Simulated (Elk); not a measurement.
# Magnetic state of MnGe from several starts

Aim: find out whether MnGe carries moments, and which collinear order costs least.

Main program and level: Elk 11.2.3 (patched build); PBE; all-electron APW+lo, Dirac cores, scalar-relativistic bands.

**Measured values to reproduce.**

For MnGe, B20 cubic (same polycrystalline sample, earlier work, 10 K), “Magnetic ground state and spin fluctuations in MnGe chiral magnet as studied by Muon Spin Rotation” (2016, arxiv:1602.01756) quotes earlier work: moment (ordered moment per Mn in the helical state) 1.83 μB [Ordered moment of the long-period helix at 10 K, from earlier neutron data; the …].

Most raw output is cut from this account.

## (1) The structure

Symmetry: P2_13, No. 198, cubic system. Conventional cell: a = 4.725 Å, b = 4.725 Å, c = 4.725 Å, α = 90.00°, β = 90.00°, γ = 90.00°. Nearest to Mn lie 7 Ge at 2.41 to 2.65 Å. Nearest to Ge lie 7 Mn at 2.41 to 2.65 Å. Farther neighbours are not listed.

As a file:

```cif
data_structure
_symmetry_space_group_name_H-M 'P 1'
_symmetry_Int_Tables_number 1
_cell_length_a 4.7250
_cell_length_b 4.7250
_cell_length_c 4.7250
_cell_angle_alpha 90.000
_cell_angle_beta 90.000
_cell_angle_gamma 90.000
_cell_volume 105.49
loop_
_atom_site_label
_atom_site_type_symbol
_atom_site_fract_x
_atom_site_fract_y
_atom_site_fract_z
_atom_site_occupancy
Mn1 Mn 0.63711 0.13711 0.36289 1
Mn2 Mn 0.13711 0.36289 0.63711 1
Mn3 Mn 0.36289 0.63711 0.13711 1
Mn4 Mn 0.86289 0.86289 0.86289 1
Ge5 Ge 0.34236 0.84236 0.65764 1
Ge6 Ge 0.84236 0.65764 0.34236 1
Ge7 Ge 0.65764 0.34236 0.84236 1
Ge8 Ge 0.15764 0.15764 0.15764 1
```

The cell comes from a database of computed structures and need not be the stable phase.

## (2) Order 1, typed as ferro ++++

Parallel moments need no larger cell; this start tests for a ferromagnetic state only.

The last three numbers of an atom's line are a seed field in its sphere. It points against the wanted moment and shrinks by the factor reducebf each loop.

elk.in reads:

```
tasks
  0

xctype
  20

rgkmax
  7.0

nempty
  8

swidth
  0.001837

reducebf
  0.5

epsengy
  1e-05

maxscl
  100

lmaxi
  3

spinpol
  .true.

sppath
  './'

avec
  8.92896172142 0.00000000000 0.00000000000
  0.00000000000 8.92896172142 0.00000000000
  0.00000000000 0.00000000000 8.92896172142

atoms
  2
  'Mn.in'
  4
  0.6371118200 0.1371118200 0.3628881800   0.000000 0.000000 -0.175000
  0.1371118200 0.3628881800 0.6371118200   0.000000 0.000000 -0.175000
  0.3628881800 0.6371118200 0.1371118200   0.000000 0.000000 -0.175000
  0.8628881800 0.8628881800 0.8628881800   0.000000 0.000000 -0.175000
  'Ge.in'
  4
  0.3423633700 0.8423633700 0.6576366300   0.000000 0.000000 0.000000
  0.8423633700 0.6576366300 0.3423633700   0.000000 0.000000 0.000000
  0.6576366300 0.3423633700 0.8423633700   0.000000 0.000000 0.000000
  0.1576366300 0.1576366300 0.1576366300   0.000000 0.000000 0.000000

ngridk
  8 8 8
```

On the command line:

```console
$ OMP_NUM_THREADS=16 elk
```

Run time: 6.4 min. Hardware: 16 threads of Arm Neoverse V1, shared host; peak memory 2.3 GiB; 1.5 h of CPU time.

Spin moment in the muffin-tin sphere by atom:

```
atom  spin moment in the muffin-tin sphere (μB)
 Mn1                                       2.07
 Mn2                                       2.07
 Mn3                                       2.07
 Mn4                                       2.07
 Ge5                                      -0.11
 Ge6                                      -0.11
 Ge7                                      -0.11
 Ge8                                      -0.11
```

Numbers from this step:

```
density of states at the Fermi level : 4.094 states/eV/cell
moment between the spheres           : -0.03941 μB
magnetization                        : 7.769 μB
final state                          : ferromagnetic
```

After 21 cycles the largest moment stands at 2.07 μB.

## (3) Start 2: antiferro ++--

Reversing part of the moments tests the sign of the couplings between them.

elk.in: that of step 2 with these lines changed.

```diff
@@ -44,4 +44,4 @@
   0.1371118200 0.3628881800 0.6371118200   0.000000 0.000000 -0.175000
-  0.3628881800 0.6371118200 0.1371118200   0.000000 0.000000 -0.175000
-  0.8628881800 0.8628881800 0.8628881800   0.000000 0.000000 -0.175000
+  0.3628881800 0.6371118200 0.1371118200   0.000000 0.000000 0.175000
+  0.8628881800 0.8628881800 0.8628881800   0.000000 0.000000 0.175000
   'Ge.in'
```

On the command line:

```console
$ OMP_NUM_THREADS=16 elk
```

Run time: 17 min. Hardware: 16 threads; peak memory 2.5 GiB; 4.3 h of CPU time.

Spin moment in the muffin-tin sphere by atom:

```
atom  spin moment in the muffin-tin sphere (μB)
 Mn1                                       1.68
 Mn2                                       1.68
 Mn3                                      -1.68
 Mn4                                      -1.68
 Ge5                                       0.00
 Ge6                                       0.00
 Ge7                                       0.00
 Ge8                                       0.00
```

This step gave:

```
density of states at the Fermi level : 7.952 states/eV/cell
moment between the spheres           : 0 μB
magnetization                        : 0 μB
final state                          : antiferromagnetic
```

It lies 88.1 meV a seeded atom over the first start, and its largest moment is 1.68 μB against 2.07 μB.

## (4) Start 3: no spin polarisation

This run holds no moments, which gives a state to set the others against.

elk.in: that of step 3 with these lines changed.

```diff
@@ -15,5 +15,2 @@
 
-reducebf
-  0.5
-
 epsengy
@@ -26,5 +23,2 @@
   3
-
-spinpol
-  .true.
 
@@ -42,6 +36,6 @@
   4
-  0.6371118200 0.1371118200 0.3628881800   0.000000 0.000000 -0.175000
-  0.1371118200 0.3628881800 0.6371118200   0.000000 0.000000 -0.175000
-  0.3628881800 0.6371118200 0.1371118200   0.000000 0.000000 0.175000
-  0.8628881800 0.8628881800 0.8628881800   0.000000 0.000000 0.175000
+  0.6371118200 0.1371118200 0.3628881800   0.000000 0.000000 0.000000
+  0.1371118200 0.3628881800 0.6371118200   0.000000 0.000000 0.000000
+  0.3628881800 0.6371118200 0.1371118200   0.000000 0.000000 0.000000
+  0.8628881800 0.8628881800 0.8628881800   0.000000 0.000000 0.000000
   'Ge.in'
```

On the command line:

```console
$ OMP_NUM_THREADS=16 elk
```

Run time: 42 s. Hardware: 16 threads; peak memory 0.69 GiB.

Numbers from this step:

| Property | Result |
| --- | --- |
| density of states at the Fermi level | 12.16 states/eV/cell |
| final state | non-magnetic (no spin polarisation) |

It lies 152 meV a seeded atom over the first start.

## (5) Ranking

These are free energies at a smearing of 0.05 eV, so its entropy term is in the differences. They are divided by the number of seeded atoms, so that cells of unlike size compare.

Orders:

```
               start        final state  typed order kept  energy over the lowest (meV a seeded atom)  largest sphere moment (μB)  net moment (μB a primitive cell)  DOS at the Fermi level (states/eV a primitive cell)  mesh matched  CPU time (s)
          ferro ++++      ferromagnetic               yes                                           0                       2.065                             7.769                                                4.094           yes          5410
      antiferro ++--  antiferromagnetic               yes                                        88.1                       1.683                                 0                                                7.952           yes         15353
no spin polarisation       non-magnetic                 -                                       152.3                           0                                 0                                                12.16           yes         601.5
```

## (6) What came out

```json
{"lowest state found": "ferromagnetic (typed ferro ++++)", "largest site moment": "2.07 μB", "next state": "antiferromagnetic, 88.1 meV a seeded atom higher", "energy gained by spin polarisation": "152 meV a seeded atom"}
```

In words: The lowest state found is ferromagnetic, reached from the start ferro ++++, with moments up to 2.07 μB. The next state costs 88 meV a seeded atom. This is the lowest of 3 finished starts, no proof of the ground state. Computed site moments are spin alone, inside the muffin-tin sphere; measured ones also hold the orbital part and what lies outside the sphere, and fluctuations can lower them.

Calculation against experiment:

```
        quantity  measured             PBE
moment (Mn) (μB)      1.83  2.07 (+12.9 %)
```

Measured values from arxiv:1602.01756 (2016).

Verdict: The moment is off by +12.9 %. No cell relaxation is part of this session.

[Logs and program files are shortened in this print: banners, set-up blocks, solver, clock and traceback lines can be left out without a mark of their own.]

[Logs are printed without paths, hosts, clocks, repeated set-up lines and the standing remarks that a program may print on its own settings, such as how far it seeks lower states.]

[Hosts, paths, dates, database ids (printed as entryN), source tags and the programs' standing remarks are cut or masked in the printed files.]

[Where a cell is said to come from a database of computed structures, the database is the Materials Project.]
